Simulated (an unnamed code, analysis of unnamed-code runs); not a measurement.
# FePO4 (P3_121): a line between two Fe sites for an added electron

Question: does an added electron stay on the Fe atom where it is started in FePO4 (P3_121), and if so, how high is the barrier for a hop to another Fe site nearby? Model: a cell of 72 host atoms.

Main program and level: unnamed code; plane-wave PAW DFT, PBEsol+U; relaxation of all atoms of a supercell at fixed charge in a uniform background; PAW set soft_1.

Report form: the programs' logs are mostly left out.

In doubt: warnings of the run leave room for a lower electronic state (steps 3, 4), so energies may not be the lowest and differences between runs may mislead.

**1. The structure**

The cell holds 72 atoms: 12 Fe, 12 P and 48 O. Cell: a = 10.167 Å, b = 10.167 Å, c = 11.340 Å, α = 90.0°, β = 90.0°, γ = 120.0°. It derives from FePO4 (space group P3_121). Nearest the centre at fractional (0.500, 0.480, 0.667): O10 at 2.17 Å, O45 at 2.17 Å, O32 at 2.18 Å, O72 at 2.18 Å, Fe56 at 2.54 Å, Fe38 at 2.54 Å, P60 at 2.93 Å, P4 at 2.93 Å.

Hubbard terms: Fe d 5.0 eV. They were chosen, not fitted, to curb self-interaction in the shells named, the trial site's among them. The two sites are Fe56 and Fe38. The cell's shortest repeat is 10.2 Å. The host's moments were started ferromagnetic, high spin; both sites carry the same spin direction.

**2. The cell without the carrier**

The neutral cell is relaxed first, from small random displacements, so that bond lengths and moments with the carrier can be set beside those of a relaxed cell without it.

The input, neutral.relax/input.yaml:

```yaml
crystal:
  lattice:
    - [10.16739344, -6.0e-08, 0.0]
    - [-5.08369667, 8.80522104, 0.0]
    - [0.0, 0.0, 11.34037767]
  atoms:
    - { symbol: Fe, position: [0.270377, 0.270377, 0.0], spin: 5.0 }
    - { symbol: Fe, position: [0.0, 0.229623, 0.666667], spin: 5.0 }
    - { symbol: Fe, position: [0.229623, 0.0, 0.333333], spin: 5.0 }
    - { symbol: P, position: [0.270937, 0.270937, 0.5] }
    - { symbol: P, position: [0.0, 0.229063, 0.166667] }
    - { symbol: P, position: [0.229063, 0.0, 0.833333] }
    - { symbol: O, position: [0.131303, 0.205641, 0.125189] }
    - { symbol: O, position: [0.294359, 0.425662, 0.458522] }
    - { symbol: O, position: [0.074338, 0.368697, 0.791855] }
    - { symbol: O, position: [0.425662, 0.294359, 0.541478] }
    - { symbol: O, position: [0.368697, 0.074338, 0.208145] }
    - { symbol: O, position: [0.205641, 0.131303, 0.874811] }
    - { symbol: O, position: [0.208118, 0.157854, 0.396162] }
    - { symbol: O, position: [0.342146, 0.050265, 0.729495] }
    - { symbol: O, position: [0.449735, 0.291882, 0.062829] }
    - { symbol: O, position: [0.050265, 0.342146, 0.270505] }
    - { symbol: O, position: [0.291882, 0.449735, 0.937171] }
    - { symbol: O, position: [0.157854, 0.208118, 0.603838] }
    - { symbol: Fe, position: [0.270377, 0.770377, 0.0], spin: 5.0 }
    - { symbol: Fe, position: [0.0, 0.729623, 0.666667], spin: 5.0 }
    - { symbol: Fe, position: [0.229623, 0.5, 0.333333], spin: 5.0 }
    - { symbol: P, position: [0.270937, 0.770937, 0.5] }
    - { symbol: P, position: [0.0, 0.729063, 0.166667] }
    - { symbol: P, position: [0.229063, 0.5, 0.833333] }
    - { symbol: O, position: [0.131303, 0.705641, 0.125189] }
    - { symbol: O, position: [0.294359, 0.925662, 0.458522] }
    - { symbol: O, position: [0.074338, 0.868697, 0.791855] }
    - { symbol: O, position: [0.425662, 0.794359, 0.541478] }
    - { symbol: O, position: [0.368697, 0.574338, 0.208145] }
    - { symbol: O, position: [0.205641, 0.631303, 0.874811] }
    - { symbol: O, position: [0.208118, 0.657854, 0.396162] }
    - { symbol: O, position: [0.342146, 0.550265, 0.729495] }
    - { symbol: O, position: [0.449735, 0.791882, 0.062829] }
    - { symbol: O, position: [0.050265, 0.842146, 0.270505] }
    - { symbol: O, position: [0.291882, 0.949735, 0.937171] }
    - { symbol: O, position: [0.157854, 0.708118, 0.603838] }
    - { symbol: Fe, position: [0.770377, 0.270377, 0.0], spin: 5.0 }
    - { symbol: Fe, position: [0.5, 0.229623, 0.666667], spin: 5.0 }
    - { symbol: Fe, position: [0.729623, 0.0, 0.333333], spin: 5.0 }
    - { symbol: P, position: [0.770937, 0.270937, 0.5] }
    - { symbol: P, position: [0.5, 0.229063, 0.166667] }
    - { symbol: P, position: [0.729063, 0.0, 0.833333] }
    - { symbol: O, position: [0.631303, 0.205641, 0.125189] }
    - { symbol: O, position: [0.794359, 0.425662, 0.458522] }
    - { symbol: O, position: [0.574338, 0.368697, 0.791855] }
    - { symbol: O, position: [0.925662, 0.294359, 0.541478] }
    - { symbol: O, position: [0.868697, 0.074338, 0.208145] }
    - { symbol: O, position: [0.705641, 0.131303, 0.874811] }
    - { symbol: O, position: [0.708118, 0.157854, 0.396162] }
    - { symbol: O, position: [0.842146, 0.050265, 0.729495] }
    - { symbol: O, position: [0.949735, 0.291882, 0.062829] }
    - { symbol: O, position: [0.550265, 0.342146, 0.270505] }
    - { symbol: O, position: [0.791882, 0.449735, 0.937171] }
    - { symbol: O, position: [0.657854, 0.208118, 0.603838] }
    - { symbol: Fe, position: [0.770377, 0.770377, 0.0], spin: 5.0 }
    - { symbol: Fe, position: [0.5, 0.729623, 0.666667], spin: 5.0 }
    - { symbol: Fe, position: [0.729623, 0.5, 0.333333], spin: 5.0 }
    - { symbol: P, position: [0.770937, 0.770937, 0.5] }
    - { symbol: P, position: [0.5, 0.729063, 0.166667] }
    - { symbol: P, position: [0.729063, 0.5, 0.833333] }
    - { symbol: O, position: [0.631303, 0.705641, 0.125189] }
    - { symbol: O, position: [0.794359, 0.925662, 0.458522] }
    - { symbol: O, position: [0.574338, 0.868697, 0.791855] }
    - { symbol: O, position: [0.925662, 0.794359, 0.541478] }
    - { symbol: O, position: [0.868697, 0.574338, 0.208145] }
    - { symbol: O, position: [0.705641, 0.631303, 0.874811] }
    - { symbol: O, position: [0.708118, 0.657854, 0.396162] }
    - { symbol: O, position: [0.842146, 0.550265, 0.729495] }
    - { symbol: O, position: [0.949735, 0.791882, 0.062829] }
    - { symbol: O, position: [0.550265, 0.842146, 0.270505] }
    - { symbol: O, position: [0.791882, 0.949735, 0.937171] }
    - { symbol: O, position: [0.657854, 0.708118, 0.603838] }
basis:
  ecutwfc: 420
  xc_grid: 2
hamiltonian:
  xc: pbesol
  hubbard:
    sites: [{ species: Fe, l: d, u_eff: 5.0 }]
    projectors: ortho-atomic
  pseudopotentials: { kind: paw, paw: { folder: soft_1 }, xc_functional: pbe }
kpoints:
  mp_grid: { grid: [1, 1, 1] }
magnetization:
  spin_polarized: true
  initial_magnetization: 60
  spin_locking: { lock_magnetization: hard }
scf:
  occupations: { method: fermi_dirac, width: 0.01 }
  max_iter: 120
  lower_state_search: "off"
output:
  forces: true
relax:
  f_tol: 0.02
  max_steps: 70
  random_displacement: { amplitude: 0.04, seed: 9065 }
checkpoint:
  write: "../neutral.relax.run"
  compress: false
  write_wavefunctions: true
  write_every: 100000
```

The run is started by

```sh
$ dft run input.yaml --threads 32 --pin off --max-ram 84787MiB --backend cuda --events-out ev --progress --plain --runs-dir out --max-vram 78GiB
```

The job ended after 4.7 s (1 × NVIDIA GB200 with 32 threads of Arm Neoverse V2, shared host; peak memory 1.5 GiB; 20 s of CPU time).

The largest displacement from an ideal site is 0.012 Å.

**3. The electron on the first site**

The nearest neighbour or neighbours of the site start displaced and the site's starting moment is changed by the carrier's spin, since a carrier doesn't trap itself in the undistorted lattice.

The input, A.relax/input.yaml:

```yaml
crystal:
  lattice:
    - [10.16739344, -6.0e-08, 0.0]
    - [-5.08369667, 8.80522104, 0.0]
    - [0.0, 0.0, 11.34037767]
  atoms:
    - { symbol: Fe, position: [0.271, 0.27113, 8.3e-05], spin: 5.0 }
    - { symbol: Fe, position: [-0.000265, 0.229176, 0.66683], spin: 5.0 }
    - { symbol: Fe, position: [0.229389, 8.9e-05, 0.333115], spin: 5.0 }
    - { symbol: P, position: [0.270376, 0.270578, 0.499939] }
    - { symbol: P, position: [0.000245, 0.229745, 0.166528] }
    - { symbol: P, position: [0.228619, 4.0e-06, 0.833695] }
    - { symbol: O, position: [0.131842, 0.20654, 0.125528] }
    - { symbol: O, position: [0.293661, 0.42551, 0.459198] }
    - { symbol: O, position: [0.074433, 0.368403, 0.792231] }
    - { symbol: O, position: [0.425152, 0.293901, 0.541128] }
    - { symbol: O, position: [0.368905, 0.074411, 0.20792] }
    - { symbol: O, position: [0.205497, 0.131596, 0.874861] }
    - { symbol: O, position: [0.207687, 0.158237, 0.395663] }
    - { symbol: O, position: [0.341397, 0.049683, 0.729709] }
    - { symbol: O, position: [0.45051, 0.292155, 0.062758] }
    - { symbol: O, position: [0.049699, 0.342307, 0.270646] }
    - { symbol: O, position: [0.292583, 0.45073, 0.937104] }
    - { symbol: O, position: [0.157361, 0.207035, 0.60376] }
    - { symbol: Fe, position: [0.270541, 0.770316, -0.000155], spin: 5.0 }
    - { symbol: Fe, position: [-0.000164, 0.730092, 0.66672], spin: 5.0 }
    - { symbol: Fe, position: [0.229289, 0.500228, 0.333701], spin: 5.0 }
    - { symbol: P, position: [0.271014, 0.771566, 0.500283] }
    - { symbol: P, position: [8.5e-05, 0.728534, 0.16654] }
    - { symbol: P, position: [0.229232, 0.500122, 0.833102] }
    - { symbol: O, position: [0.13156, 0.70518, 0.125455] }
    - { symbol: O, position: [0.294299, 0.926247, 0.458865] }
    - { symbol: O, position: [0.073677, 0.868719, 0.792557] }
    - { symbol: O, position: [0.421207, 0.799315, 0.533407] }
    - { symbol: O, position: [0.368772, 0.574388, 0.208454] }
    - { symbol: O, position: [0.205686, 0.63151, 0.874147] }
    - { symbol: O, position: [0.207968, 0.658454, 0.396512] }
    - { symbol: O, position: [0.33166, 0.538365, 0.733038] }
    - { symbol: O, position: [0.450026, 0.791473, 0.062625] }
    - { symbol: O, position: [0.049972, 0.841643, 0.270311] }
    - { symbol: O, position: [0.29149, 0.950019, 0.937632] }
    - { symbol: O, position: [0.158291, 0.708815, 0.604311] }
    - { symbol: Fe, position: [0.770682, 0.270927, -4.8e-05], spin: 5.0 }
    - { symbol: Fe, position: [0.499462, 0.229169, 0.666643], spin: 5.0 }
    - { symbol: Fe, position: [0.729639, 0.000771, 0.332971], spin: 5.0 }
    - { symbol: P, position: [0.771055, 0.27138, 0.500195] }
    - { symbol: P, position: [0.500324, 0.229248, 0.16679] }
    - { symbol: P, position: [0.728671, -0.000242, 0.833683] }
    - { symbol: O, position: [0.631808, 0.205945, 0.125626] }
    - { symbol: O, position: [0.794585, 0.426306, 0.459174] }
    - { symbol: O, position: [0.573709, 0.368555, 0.791958] }
    - { symbol: O, position: [0.925728, 0.294578, 0.54153] }
    - { symbol: O, position: [0.868707, 0.074824, 0.207439] }
    - { symbol: O, position: [0.705273, 0.131147, 0.874916] }
    - { symbol: O, position: [0.708238, 0.158828, 0.396055] }
    - { symbol: O, position: [0.841426, 0.04967, 0.729673] }
    - { symbol: O, position: [0.950633, 0.292878, 0.062518] }
    - { symbol: O, position: [0.550042, 0.342044, 0.270754] }
    - { symbol: O, position: [0.791946, 0.450252, 0.936693] }
    - { symbol: O, position: [0.658015, 0.208226, 0.604009] }
    - { symbol: Fe, position: [0.770351, 0.770224, 0.000193], spin: 5.0 }
    - { symbol: Fe, position: [0.500114, 0.72978, 0.666625], spin: 4.0 }
    - { symbol: Fe, position: [0.729707, 0.500249, 0.333481], spin: 5.0 }
    - { symbol: P, position: [0.771488, 0.771912, 0.499736] }
    - { symbol: P, position: [0.500021, 0.729035, 0.166848] }
    - { symbol: P, position: [0.728504, 0.500084, 0.833038] }
    - { symbol: O, position: [0.631479, 0.705566, 0.125862] }
    - { symbol: O, position: [0.794749, 0.926584, 0.458352] }
    - { symbol: O, position: [0.578576, 0.877183, 0.800529] }
    - { symbol: O, position: [0.926338, 0.795577, 0.541122] }
    - { symbol: O, position: [0.868786, 0.573781, 0.207939] }
    - { symbol: O, position: [0.704856, 0.631205, 0.874613] }
    - { symbol: O, position: [0.708745, 0.658879, 0.395915] }
    - { symbol: O, position: [0.841102, 0.550357, 0.728916] }
    - { symbol: O, position: [0.950008, 0.791156, 0.06249] }
    - { symbol: O, position: [0.549935, 0.842391, 0.270447] }
    - { symbol: O, position: [0.791693, 0.949886, 0.937583] }
    - { symbol: O, position: [0.668688, 0.707601, 0.599567] }
total_charge: -1
basis:
  ecutwfc: 420
  xc_grid: 2
hamiltonian:
  xc: pbesol
  hubbard:
    sites: [{ species: Fe, l: d, u_eff: 5.0 }]
    projectors: ortho-atomic
  pseudopotentials: { kind: paw, paw: { folder: soft_1 }, xc_functional: pbe }
kpoints:
  mp_grid: { grid: [1, 1, 1] }
magnetization:
  spin_polarized: true
  initial_magnetization: 59
  spin_locking: { lock_magnetization: hard }
scf:
  occupations: { method: fermi_dirac, width: 0.01 }
  max_iter: 120
  lower_state_search: "off"
output:
  forces: true
relax:
  f_tol: 0.015
  max_steps: 70
  escape_saddle: false
checkpoint:
  write: "../A.relax.run"
  compress: false
  write_wavefunctions: true
  write_every: 100000
```

Run time: 12 s. Hardware: 1 × NVIDIA GB200 with 32 threads; peak memory 1.6 GiB.

Relaxation path:

```tsv
step	energy less that of the first step (eV)	largest force component (eV/Å)
1	0.0000	3.3010
2	-0.4247	1.6529
3	-0.6419	0.2141
4	-0.6558	0.1090
5	-0.6637	0.0701
6	-0.6567	0.1950
7	-0.6678	0.0164
8	-0.6680	0.0151
9	-0.6682	0.0070
```

Relaxation step 6 was tried and not accepted.

The atoms that moved most (Å):

```tsv
atom	dx	dy	dz	length
O9	-0.067	-0.086	0.103	0.150
O64	0.107	0.001	-0.103	0.149
O72	0.072	-0.035	0.105	0.132
O32	-0.013	-0.076	-0.096	0.123
O28	0.094	-0.029	-0.017	0.100
O63	-0.025	-0.088	0.012	0.093
Fe39	0.016	-0.039	0.067	0.079
P58	0.061	-0.027	0.030	0.073
```

The moves above count from the input, in which the site's nearest neighbours were already displaced; the distances below compare with the cell without the carrier.

Distances from Fe56 without and with the electron:

```tsv
atom	without (Å)	with (Å)
O72	1.87	1.99
O32	1.87	1.99
O28	1.88	1.99
O63	1.88	1.99
```

The largest changes of the moments are -0.45 μB on Fe56, -0.08 μB on O32 and -0.08 μB on O72. The largest part sits on the chosen site.

**4. The electron on the second site**

The same start is made on the second site, to get the end of the hop.

The input, B.relax/input.yaml:

```yaml
crystal:
  lattice:
    - [10.16739344, -6.0e-08, 0.0]
    - [-5.08369667, 8.80522104, 0.0]
    - [0.0, 0.0, 11.34037767]
  atoms:
    - { symbol: Fe, position: [0.271, 0.27113, 8.3e-05], spin: 5.0 }
    - { symbol: Fe, position: [-0.000265, 0.229176, 0.66683], spin: 5.0 }
[... 7 atom lines left out ...]
    - { symbol: O, position: [0.420467, 0.298103, 0.533103] }
[... 21 atom lines left out ...]
    - { symbol: O, position: [0.341821, 0.549836, 0.728982] }
[... 5 atom lines left out ...]
    - { symbol: Fe, position: [0.499462, 0.229169, 0.666643], spin: 4.0 }
[... 6 atom lines left out ...]
    - { symbol: O, position: [0.578433, 0.377413, 0.799982] }
[... 10 atom lines left out ...]
    - { symbol: Fe, position: [0.500114, 0.72978, 0.666625], spin: 5.0 }
[... 15 atom lines left out ...]
    - { symbol: O, position: [0.658551, 0.708964, 0.603624] }
total_charge: -1
basis:
  ecutwfc: 420
  xc_grid: 2
hamiltonian:
  xc: pbesol
  hubbard:
    sites: [{ species: Fe, l: d, u_eff: 5.0 }]
    projectors: ortho-atomic
  pseudopotentials: { kind: paw, paw: { folder: soft_1 }, xc_functional: pbe }
kpoints:
  mp_grid: { grid: [1, 1, 1] }
magnetization:
  spin_polarized: true
  initial_magnetization: 59
  spin_locking: { lock_magnetization: hard }
scf:
  occupations: { method: fermi_dirac, width: 0.01 }
  max_iter: 120
  lower_state_search: "off"
output:
  forces: true
relax:
  f_tol: 0.015
  max_steps: 70
  escape_saddle: false
checkpoint:
  write: "../B.relax.run"
  compress: false
  write_wavefunctions: true
  write_every: 100000
```

Elapsed: 14 s, on 1 × NVIDIA GB200 with 32 threads; peak memory 1.5 GiB.

Distances from Fe38 without and with the electron:

```tsv
atom	without (Å)	with (Å)
O54	1.87	1.99
O14	1.87	1.99
O10	1.88	1.99
O45	1.88	1.99
```

The largest changes of the moments are -0.45 μB on Fe38, -0.08 μB on O14 and -0.08 μB on O54. The largest part sits on the chosen site.

**5. Points on the line between the two structures**

All atoms move on the straight line between the two relaxed structures, 4.09 amu^1/2 Å long in mass-weighted terms. Each point starts from the state of the point before, once from either end, so that both localised states can be followed; the midpoint is also started with the carrier shared.

The input, A.x0500/input.yaml:

```yaml
crystal:
  lattice:
    - [10.16739344, -6.0e-08, 0.0]
    - [-5.08369667, 8.80522104, 0.0]
    - [0.0, 0.0, 11.34037767]
  atoms:
    - { symbol: Fe, position: [0.269383, 0.268958, -0.001968], spin: 5.0 }
    - { symbol: Fe, position: [4.5e-05, 0.229588, 0.666713], spin: 5.0 }
[... 7 atom lines left out ...]
    - { symbol: O, position: [0.425223, 0.295236, 0.536763] }
[... 21 atom lines left out ...]
    - { symbol: O, position: [0.334289, 0.542073, 0.727194] }
[... 5 atom lines left out ...]
    - { symbol: Fe, position: [0.499961, 0.228374, 0.666674], spin: 5.0 }
[... 6 atom lines left out ...]
    - { symbol: O, position: [0.574665, 0.36995, 0.796619] }
[... 10 atom lines left out ...]
    - { symbol: Fe, position: [0.499942, 0.728254, 0.666717], spin: 4.0 }
[... 15 atom lines left out ...]
    - { symbol: O, position: [0.665587, 0.707763, 0.606161] }
total_charge: -1
basis:
  ecutwfc: 420
  xc_grid: 2
hamiltonian:
  xc: pbesol
  hubbard:
    sites: [{ species: Fe, l: d, u_eff: 5.0 }]
    projectors: ortho-atomic
  pseudopotentials: { kind: paw, paw: { folder: soft_1 }, xc_functional: pbe }
kpoints:
  mp_grid: { grid: [1, 1, 1] }
magnetization:
  spin_polarized: true
  initial_magnetization: 59
  spin_locking: { lock_magnetization: hard }
scf:
  occupations: { method: fermi_dirac, width: 0.01 }
  max_iter: 120
  lower_state_search: "off"
output:
  forces: true
  eigenvalues: true
  eigenstates: { localisation: true }
  write_density: true
  write_potential: true
  volumetric_format: npy
checkpoint:
  read: "../A.x0375.run"
  write: "../A.x0500.run"
  compress: false
  write_wavefunctions: true
  write_every: 100000
```

Run time: 24 s. Hardware: 1 × NVIDIA GB200 with 32 threads; peak memory 1.4 GiB.

From eigenstates.tsv, first k-point; energies on the run's zero. The participation number counts the atoms that a state is spread over, of 72; bands count from 0.

```tsv
spin	band	energy (eV)	occupation	participation	largest share on	share
down	236	2.714	1.00	40.3	O46	0.04
down	237	2.739	1.00	30.1	O36	0.06
down	238	2.753	1.00	32.6	O45	0.06
down	239	2.801	1.00	26.1	O14	0.08
down	240	4.712	0.54	3.4	Fe38	0.44
down	241	4.715	0.46	3.3	Fe56	0.45
down	242	5.569	0.00	9.7	Fe39	0.17
down	243	5.571	0.00	11.3	Fe1	0.14
down	244	5.580	0.00	11.5	Fe19	0.12
down	245	5.590	0.00	11.9	Fe2	0.14
down	246	5.610	0.00	12.0	Fe21	0.12
up	294	3.038	1.00	38.3	O47	0.05
up	295	3.045	1.00	47.7	O26	0.04
up	296	3.073	1.00	42.3	O28	0.04
up	297	3.095	1.00	41.6	O10	0.05
up	298	3.159	1.00	25.9	O28	0.08
up	299	3.216	1.00	27.7	O45	0.06
up	300	7.923	0.00	68.7	O11	0.02
up	301	9.699	0.00	59.2	O30	0.03
up	302	9.705	0.00	59.0	Fe56	0.03
up	303	10.170	0.00	49.3	Fe56	0.04
up	304	10.192	0.00	60.0	Fe3	0.03
```

Free energies from the first end:

```tsv
started from	fraction	energy (eV)	moment change on Fe56 (μB)	on Fe38 (μB)
first site	0	0.000	-0.45	-0.01
first site	0.125	0.022	-0.47	0.01
first site	0.25	0.086	-0.48	0.03
first site	0.375	0.191	-0.49	0.04
first site	0.5	0.246	-0.20	-0.21
first site	0.625	0.151	0.04	-0.49
second site	0.875	0.021	0.01	-0.47
second site	0.75	0.084	0.02	-0.48
second site	0.625	0.189	0.04	-0.49
second site	0.5	0.246	-0.20	-0.21
second site	0.375	0.154	-0.49	0.04
shared	0.5	0.246	-0.20	-0.21
second site	1	0.000	-0.01	-0.45
```

**6. Summary of results**

- distance of the two sites without the carrier: 5.08 Å

**Reading.** The starts reach different electronic states with the carrier on the same site, so more than one localised state is in play, the ends need not be the lowest, and the line gives no barrier. The second site lies about half a repeat away: the first meets it and its image at 5.08 and 5.09 Å, so the cell models a chain, and nothing is concluded on the coupling of a single pair. A shorter hop, 4.57 Å to Fe21, was not computed. No run compares the localised electron with one spread in the band, so its binding is unknown. The magnetic order was assumed and need not be the ground state. The total moment is locked, so a carrier of the other spin direction was not tried. The program's search for lower electronic states was switched off in all runs, so that each state is followed; none is shown to be the lowest at its structure. No image-charge correction is applied; it nearly cancels along the line while the charge stays localised. What this leaves open: sampling at the zone centre alone can move energies of charged and open-shell states by tenths of an eV or more in cells of this size; gap and trapping depend on the U chosen (Fe d 5.0 eV).

[Logs are printed without paths, hosts, clocks, repeated set-up lines and the standing remarks that a program may print on its own settings, such as how far it seeks lower states.]

[Hosts, paths, dates, database ids (printed as entryN), source tags and the programs' standing remarks are cut or masked in the printed files.]
